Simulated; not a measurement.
# SnO2 (P4_2/mnm):V_O, thermodynamic levels from a 72-atom cell

Aim: at which Fermi levels does V_O in SnO2 (P4_2/mnm) change its charge? The model is a cell of 72 host atoms with 1 O taken out.

Main program and level: unnamed code; place-levels on r2SCAN runs: charge-transition levels and formation energies with image-charge correction and potential alignment at the atomic sites; PAW set soft_1.

**Measured values to reproduce.**

“Effect of Cu F Co-doping on the Properties of AgSnO2 Contact” (2019, pmc:6679235) quotes from earlier work for SnO2, rutile (undoped SnO2, literature value): band gap (band gap of intrinsic SnO2, quoted experimental value) 3.6 eV [Literature value cited in passing in the theory part; measurement method, temperature and …].

Report form: the programs' logs are mostly left out.

## Step 1: Set-up

The cell holds 71 atoms: 24 Sn and 47 O. Cell: a = 9.516 Å, b = 9.516 Å, c = 9.602 Å, α = 90.0°, β = 90.0°, γ = 90.0°. It derives from SnO2 (space group P4_2/mnm). Nearest the centre at fractional (0.403, 0.597, 0.500): Sn25 at 2.06 Å, Sn61 at 2.07 Å, Sn67 at 2.07 Å, O44 at 2.61 Å, O70 at 2.92 Å, O64 at 2.92 Å, O18 at 2.92 Å, O12 at 2.92 Å.

The host's dielectric constants go in as inputs: (4.60, 4.60, 4.91) for the electrons alone, (13.48, 13.48, 10.42) with the ions, from a response run on this crystal (DFPT, PBEsol) at that run's own cell.

The cell's shortest repeat is 9.5 Å.

## Step 2: Charge states

A transition level is the Fermi level at which two charge states cost the same, so each charge needs its own total energy, at its own relaxed structure.

Random displacements of about 0.05 Å break the site symmetry at the start, so that the relaxation can reach a distorted minimum if there is one. Forces are taken at one point at (¼, ¼, ¼). The cell holds 1 electron more than the neutral one, with a uniform background that keeps it neutral on the whole. The electron count is odd, so at least one spin is unpaired; this run locks the moment at 1 μB.

The sampling was tested on the host first: at the k-points planned (1x1x1 shifted 0.25 0.25 0.25) its energy lies 0.000 eV an atom from the dense-mesh value, under the bound of 0.02 eV set for this test; that bounds the host's error, not the defect's.

One state's input; the others differ in charge, spin, start and seed, and in occupations where the table says so.

Contents of qm1_M1.relax/input.yaml:

```yaml
crystal:
  lattice:
    - [9.51550307, 0.0, 0.0]
    - [0.0, 9.51550307, 0.0]
    - [0.0, 0.0, 9.60204439]
  atoms:
    - { symbol: Sn, position: [0.25, 0.25, 0.16666667] }
    - { symbol: Sn, position: [0.0, 0.0, 0.0] }
[... 4 atom lines left out ...]
    - { symbol: Sn, position: [0.25, 0.25, 0.5] }
[... 1 atom line left out ...]
    - { symbol: O, position: [0.09702862, 0.40297138, 0.5] }
[... 2 atom lines left out ...]
    - { symbol: O, position: [0.34702862, 0.34702862, 0.33333333] }
[... 5 atom lines left out ...]
    - { symbol: O, position: [0.34702862, 0.34702862, 0.66666667] }
    - { symbol: Sn, position: [0.25, 0.75, 0.16666667] }
[... 2 atom lines left out ...]
    - { symbol: O, position: [0.40297138, 0.59702862, 0.16666667] }
[... 2 atom lines left out ...]
    - { symbol: Sn, position: [0.25, 0.75, 0.5] }
[... 2 atom lines left out ...]
    - { symbol: O, position: [0.15297138, 0.65297138, 0.33333333] }
    - { symbol: O, position: [0.34702862, 0.84702862, 0.33333333] }
    - { symbol: Sn, position: [0.25, 0.75, 0.83333333] }
[... 2 atom lines left out ...]
    - { symbol: O, position: [0.40297138, 0.59702862, 0.83333333] }
    - { symbol: O, position: [0.15297138, 0.65297138, 0.66666667] }
    - { symbol: O, position: [0.34702862, 0.84702862, 0.66666667] }
[... 8 atom lines left out ...]
    - { symbol: O, position: [0.59702862, 0.40297138, 0.5] }
[... 15 atom lines left out ...]
    - { symbol: Sn, position: [0.75, 0.75, 0.5] }
    - { symbol: Sn, position: [0.5, 0.5, 0.33333333] }
    - { symbol: O, position: [0.59702862, 0.90297138, 0.5] }
[... 1 atom line left out ...]
    - { symbol: O, position: [0.65297138, 0.65297138, 0.33333333] }
[... 2 atom lines left out ...]
    - { symbol: Sn, position: [0.5, 0.5, 0.66666667] }
[... 2 atom lines left out ...]
    - { symbol: O, position: [0.65297138, 0.65297138, 0.66666667] }
    - { symbol: O, position: [0.84702862, 0.84702862, 0.66666667] }
  host:
    repeats: [2, 2, 3]
    atoms:
      - { symbol: Sn, position: [0.5, 0.5, 0.5] }
      - { symbol: Sn, position: [0.0, 0.0, 0.0] }
      - { symbol: O, position: [0.19405723, 0.80594277, 0.5] }
      - { symbol: O, position: [0.80594277, 0.19405723, 0.5] }
      - { symbol: O, position: [0.30594277, 0.30594277, 0.0] }
      - { symbol: O, position: [0.69405723, 0.69405723, 0.0] }
total_charge: -1
basis:
  ecutwfc: 500
  xc_grid: 2
hamiltonian:
  xc: r2scan
  pseudopotentials: { kind: paw, paw: { folder: soft_1 } }
kpoints:
  mp_grid: { grid: [1, 1, 1], shift: [0.25, 0.25, 0.25] }
magnetization:
  spin_polarized: true
  initial_magnetization: 1
  spin_locking: { lock_magnetization: hard }
scf:
  occupations: { method: fixed }
  max_iter: 60
output:
  forces: true
  charged_corrections:
    epsilon: [4.6, 4.6, 4.91]
    static_epsilon: [13.48, 13.48, 10.42]
    defect_position: [0.402971, 0.597029, 0.5]
relax:
  f_tol: 0.02
  max_steps: 80
  random_displacement: { amplitude: 0.05, seed: 6417 }
checkpoint:
  write: "../qm1_M1.relax.run"
  compress: false
  write_wavefunctions: true
  write_every: 100000
```

Started as:

```console
> dft run input.yaml --threads 4 --pin off --max-ram 15073MiB --backend cpu --events-out ev --progress --plain --runs-dir out
```

Defect states can disperse in a cell of this size, so the energy is taken again at a 2×2×2 shifted mesh, on the relaxed structure.

The run of this state that the levels use, under r2SCAN:

Contents of qm1_M1.point/input.yaml:

```yaml
crystal:
  checkpoint: "../qm1_M1.relax.run"
  host: checkpoint
total_charge: -1
basis:
  ecutwfc: 500
  xc_grid: 2
hamiltonian:
  xc: r2scan
  pseudopotentials: { kind: paw, paw: { folder: soft_1 } }
kpoints:
  mp_grid: { grid: [2, 2, 2], shift: [0.5, 0.5, 0.5] }
magnetization:
  spin_polarized: true
  initial_magnetization: 1
  spin_locking: { lock_magnetization: hard }
scf:
  occupations: { method: fermi_dirac, width: 0.01 }
  max_iter: 60
output:
  forces: true
  eigenvalues: true
  charged_corrections:
    epsilon: [4.6, 4.6, 4.91]
    static_epsilon: [13.48, 13.48, 10.42]
    defect_position: [0.402971, 0.597029, 0.5]
  eigenstates: { localisation: true }
  populations: true
  efg: {}
checkpoint:
  read: "../qm1_M1.relax.run"
  write: "../qm1_M1.point.run"
  compress: false
  write_wavefunctions: false
  write_every: 100000
```

Relaxations under r2SCAN at one point at (¼, ¼, ¼); times on 4 threads of Arm Neoverse V2, shared host:

| charge | moment (μB) | occupations | outcome | steps | largest displacement against the far atoms (Å) | time |
| --- | --- | --- | --- | --- | --- | --- |
| −1 | 1 | fixed | converged | 6 | 0.10 | 6 min |
| 0 | 0 | fixed | converged | 4 | 0.06 | 2 min |
| +1 | 1 | fixed | converged | 4 | 0.11 | 4.3 min |
| +2 | 0 | fixed | converged | 6 | 0.23 | 2.6 min |

Single points under r2SCAN at a 2×2×2 shifted mesh; times on 4 threads of Arm Neoverse V2, shared host:

| charge | moment (μB) | occupations | outcome | time |
| --- | --- | --- | --- | --- |
| −1 | 1 | fermi-dirac | converged | 5.8 min |
| 0 | 0 | fermi-dirac | converged | 2.7 min |
| +1 | 1 | fermi-dirac | converged | 5.8 min |
| +2 | 0 | fermi-dirac | converged | 2.2 min |

Distances (Å) from the ideal centre to the nearest atoms after relaxation with r2SCAN:

| charge | moment (μB) | 1. | 2. | 3. | 4. | 5. | 6. |
| --- | --- | --- | --- | --- | --- | --- | --- |
| −1 | 1 | Sn 1.97 | Sn 1.98 | Sn 2.02 | O 2.62 | O 2.88 | O 2.88 |
| 0 | 0 | Sn 2.01 | Sn 2.01 | Sn 2.02 | O 2.62 | O 2.88 | O 2.89 |
| +1 | 1 | Sn 2.15 | Sn 2.15 | Sn 2.17 | O 2.57 | O 2.84 | O 2.85 |
| +2 | 0 | Sn 2.28 | Sn 2.29 | Sn 2.29 | O 2.48 | O 2.81 | O 2.81 |

## Step 3: Levels against the band edges, r2SCAN

A charged cell interacts with its images and the background, and its potential has another zero than the host's. place-levels removes the first by a point-charge model, screened by the static dielectric constant since the ions have relaxed around the charge, and the second by comparing potentials at atoms far from the defect.

The host is a run of the defect-free crystal in the same cutoffs, grids and k-points, so that basis and sampling errors cancel in part in the differences. The host is run in a cell of 6 atoms on a matching mesh. Its band edges are searched through the zone by a band path, so the gap is smaller than, or equal to, that on the mesh. Chemical potentials are energies per atom of O (O2 molecule), run with the same functional and cutoff.

Contents of levels.point.yaml:

```yaml
host:
  run: host.point.run
states: [qm1_M1.point.run, q0.point.run, qp1_M1.point.run, qp2.point.run]
geometry_from:
  qm1_M1.point.run: qm1_M1.relax.run
  q0.point.run: q0.relax.run
  qp1_M1.point.run: qp1_M1.relax.run
  qp2.point.run: qp2.relax.run
  host.point.run: host.relax.run
chemical_potentials:
  O:
    energy: -565.989614
    dataset: <sha256 of the dataset>
epsilon: [4.6, 4.6, 4.91]
static_epsilon: [13.48, 13.48, 10.42]
vertical:
  - { from: qm1_M1.point.run, to: qm1_M1.point_neutral.run }
  - { from: qp1_M1.point.run, to: qp1_M1.point_neutral.run }
  - { from: qp2.point.run, to: qp2.point_neutral.run }
```

Started as:

```console
> dft place-levels levels.point.yaml -- --threads 4 --pin off --max-ram 15073MiB
```

It took 0.39 s on 4 threads of Arm Neoverse V2, shared host.

Under r2SCAN the gap is 1.80 eV, (+2/+1) 1.43, (+1/0) 1.55, (0/−1) 1.82 (outside the gap) (with band filling) eV.

Levels between the charges placed, in eV above the valence top:

|  | gap (eV) | (+2/+1) | (+1/0) | (0/−1) |
| --- | --- | --- | --- | --- |
| r2SCAN | 1.80 | 1.43 | 1.55 | 1.82 |

Corrections by state:

| charge | moment (μB) | image terms and alignment (eV) | band filling (eV) | ε used | over the lowest of its charge, as the program ranks them, band filling apart (eV) |
| --- | --- | --- | --- | --- | --- |
| +2 | 0.0 | 0.415 | - | principal values (10.42, 13.48, 13.48) | 0.000 |
| +1 | 1.0 | 0.069 | - | principal values (10.42, 13.48, 13.48) | 0.000 |
| 0 | 0.0 | 0.000 | - | - | 0.000 |
| −1 | 1.0 | 0.170 | -1.303 | principal values (10.42, 13.48, 13.48) | 0.000 |

The charged structures listed were also run neutral, and place-levels reads from each pair, by the potential or the spins, how wide the charge is by which they differ; that can be the carrier of either run.

| charge | rms radius (Å) | spread where it is widest against the cell (Å) | wide from (Å) | reading |
| --- | --- | --- | --- | --- |
| +2 | 4.0 | 2.37 | 1.66 | wide |
| +1 | 3.4 | 2.03 | 1.66 | wide |
| −1 | 6.3 | 3.77 | 1.66 | wide |

The neutral runs of these pairs need not share the spin of the lowest neutral state, and very wide values only mean spread over the cell.

From the program's caveats on the states, each cut to its opening words:

- charge +2: it parts from the run at its places by a charge that spreads by about 2.4 Å along one vector (1.7 Å or more is wide), by its potential at epsilon [4.6, 4.6, [...]
- charge +2: its displacements don't fall off away from the defect: farther atoms stand 0.047 Å off the host's places
- charge +1 (1 μB): it parts from the run at its places by a charge that spreads by about 2 Å along one vector (1.7 Å or more is wide), by its potential at epsilon [4.6, 4.6, [...]
- charge +1 (1 μB): its displacements don't fall off away from the defect: farther atoms stand 0.022 Å off the host's places
- charge +1 (1 μB), −1 (1 μB): flagged: stability check not made
- charge 0: its displacements don't fall off away from the defect: farther atoms stand 0.011 Å off the host's places
- charge −1 (1 μB): it parts from the run at its places by a charge that spreads by about 3.8 Å along one vector (1.7 Å or more is wide), by its potential at epsilon [4.6, 4.6, [...]
- charge −1 (1 μB): a band-filling correction moves a carrier to the host's band edge, which changes its energy by -1.303 eV
- charge −1 (1 μB): its displacements don't fall off away from the defect: farther atoms stand 0.015 Å off the host's places
- charge −1 (1 μB): its moments are held at its close (magnetization.spin_locking), by a field of 0.022 eV a Bohr magneton, and its energy and levels are of the state that this [...]

Chemical potentials of the elements' reference phases, run alike. Formation energies (elemental references), with the Fermi level at the valence top and at the conduction bottom (gap 1.80 eV):

| charge | at valence top (eV) | at conduction bottom (eV) | correction included (eV) |
| --- | --- | --- | --- |
| +2 | 1.58 | 5.17 | 0.41 |
| +1 | 3.01 | 4.80 | 0.07 |
| 0 | 4.56 | 4.56 | 0.00 |
| −1 | 6.38 | 4.58 | -1.13 |

```csv
Fermi level (eV),lowest formation energy (eV)
0.00,1.58
0.16,1.90
0.33,2.23
0.49,2.55
0.65,2.88
0.82,3.21
0.98,3.54
1.14,3.86
1.31,4.19
1.47,4.48
1.63,4.56
1.80,4.56
```

## Step 4: The same at the relaxations' own k-points

The relaxations' own energies give the levels at their sampling, for comparison.

Contents of levels.relax_mesh.yaml:

```yaml
host:
  run: host.relax.run
states: [qm1_M1.relax.run, q0.relax.run, qp1_M1.relax.run, qp2.relax.run]
chemical_potentials:
  O:
    energy: -565.989614
    dataset: <sha256 of the dataset>
```

Started as:

```console
> dft place-levels levels.relax_mesh.yaml -- --threads 4 --pin off --max-ram 15073MiB
```

The job ended after 0.12 s (4 threads).

Levels between neighbouring charges, in eV above the valence top:

|  | gap (eV) | (+2/+1) | (+1/0) | (0/−1) |
| --- | --- | --- | --- | --- |
| one point at (¼, ¼, ¼) | 1.80 | 1.44 | 1.55 | 1.82 |
| a 2×2×2 shifted mesh | 1.80 | 1.43 | 1.55 | 1.82 |

Going from one point at (¼, ¼, ¼) to a 2×2×2 shifted mesh moves the levels that carry no band-filling term by up to 0.00 eV and formation energies against the elements by up to 0.02 eV; band-filling terms, which differ between samplings, are in these energies.

## Step 5: Levels against the band edges, PBEsol

PBEsol on the same structure is run to see how far the result rests on the functional, though not on the errors that semilocal functionals share; the sampling changes too, to one point at (¼, ¼, ¼), so differences hold both changes.

Contents of qm1_M1.pbesol/input.yaml:

```yaml
crystal:
  checkpoint: "../qm1_M1.relax.run"
  host: checkpoint
total_charge: -1
basis:
  ecutwfc: 420
  xc_grid: 2
hamiltonian:
  xc: pbesol
  pseudopotentials: { kind: paw, paw: { folder: soft_1 }, xc_functional: pbe }
kpoints:
  mp_grid: { grid: [1, 1, 1], shift: [0.25, 0.25, 0.25] }
magnetization:
  spin_polarized: true
  initial_magnetization: 1
  spin_locking: { lock_magnetization: hard }
scf:
  occupations: { method: fermi_dirac, width: 0.01 }
  max_iter: 60
output:
  forces: true
  eigenvalues: true
  charged_corrections:
    epsilon: [4.6, 4.6, 4.91]
    static_epsilon: [13.48, 13.48, 10.42]
    defect_position: [0.402971, 0.597029, 0.5]
checkpoint:
  write: "../qm1_M1.pbesol.run"
  compress: false
  write_wavefunctions: false
  write_every: 100000
```

Run time: 53 s. Hardware: 4 threads; peak memory 3.2 GiB.

Contents of levels.pbesol.yaml:

```yaml
host:
  run: host.pbesol.run
states: [qm1_M1.pbesol.run, q0.pbesol.run, qp1_M1.pbesol.run, qp2.pbesol.run]
geometry_from:
  qm1_M1.pbesol.run: qm1_M1.relax.run
  q0.pbesol.run: q0.relax.run
  qp1_M1.pbesol.run: qp1_M1.relax.run
  qp2.pbesol.run: qp2.relax.run
  host.pbesol.run: host.relax.run
chemical_potentials:
  O:
    energy: -558.291301
    dataset: <sha256 of the dataset>
```

Started as:

```console
> dft place-levels levels.pbesol.yaml -- --threads 4 --pin off --max-ram 15073MiB
```

Wall time 0.22 s (4 threads).

Under PBEsol the gap is 1.01 eV, (+2/+1) 1.10 (outside the gap), (+1/0) 1.15 (outside the gap), (0/−1) 1.04 (outside the gap) (with band filling) eV.

## Step 6: The ladder

Levels between neighbouring charges, in eV above each run's own valence top:

|  | gap (eV) | (+2/+1) | (+1/0) | (0/−1) | CPU time a state at this stage (restarts are quicker than cold starts) |
| --- | --- | --- | --- | --- | --- |
| r2SCAN, 2×2×2 shifted mesh | 1.80 | 1.43 | 1.55 | 1.82 | 16 min |
| PBEsol on r2SCAN structures, (¼, ¼, ¼) | 1.01 | 1.10 | 1.15 | 1.04 | 2.4 min |

## Step 7: Results

```yaml
gap_of_the_host: 1.80 eV (r2SCAN)
level_plus_2_plus_1: 1.43 eV above the valence top
level_plus_1_over_0: 1.55 eV above the valence top
level_0_minus_1: 1.82 eV above the valence top, past the conduction bottom (3.12 eV above the valence top without the band-filling term)
lowest_of_the_charges_placed_just_above_the_valence_top_0p02_ev: +2
lowest_of_the_charges_placed_just_below_the_conduction_bottom_0p02_ev: 0
lowest_formation_energy_at_mid_gap_of_the_charges_run_elemental_references: 3.37 eV
```

Of the charges placed (−1, 0, +1 and +2), the lowest changes at 1.43 eV (+2/+1) and 1.55 eV (+1/0) above the valence top, in a gap of 1.80 eV. Charges above +2 were not placed, so these runs say nothing of levels that involve them. States placed: +2 at 0 μB; +1 at 1 μB; 0 at 0 μB; −1 at 1 μB. Other spin states or structures, where not listed, weren't placed. The program finds carriers beyond a band edge of the host and adds a band-filling term at charge −1 (-1.30 eV); steps to such a charge show no bound level, and a defect level inside a band would be read the same way. Going from one point at (¼, ¼, ¼) to a 2×2×2 shifted mesh moves the levels that carry no band-filling term by up to 0.00 eV and formation energies against the elements by up to 0.02 eV; band-filling terms, which differ between samplings, are in these energies. Keep in mind: r2SCAN makes the gap too small and tends to spread out bound carriers; where a gas molecule sets a chemical potential or the host's formation energy, its binding is uncorrected; spin–orbit coupling, which can matter with heavy atoms, is left out; force components of up to 0.13 eV/Å remain in a run at the final settings.

Computed beside measured:

```
                             quantity  measured           PBEsol           r2SCAN
band gap (least gap of the host) (eV)       3.6  1.01 (-2.59 eV)  1.80 (-1.80 eV)
```

Measured values from pmc:6679235 (2019).

How well it matches: For the band gap, of the levels listed nearest comes r2SCAN (-1.80 eV) and farthest PBEsol (-2.59 eV). Local and semilocal functionals usually give gaps below the measured ones. Spin-orbit coupling, left out here, can change the gap with such heavy elements. Zero-point and thermal motion shift the measured gap.

[Logs are printed without paths, hosts, clocks, repeated set-up lines and the standing remarks that a program may print on its own settings, such as how far it seeks lower states.]

[Hosts, paths, dates, database ids (printed as entryN), source tags and the programs' standing remarks are cut or masked in the printed files.]

[Where a table of states has a column of steps, it counts the stored structures, which are thinned; the runs took as many ionic steps or more.]

[A defect's name tells the site on which it was built; relaxed atoms can leave that site.]

[For some hosts the program warned that the k-mesh of the response run may be too coarse for force constants and the static dielectric constant; such warnings are not shown here.]
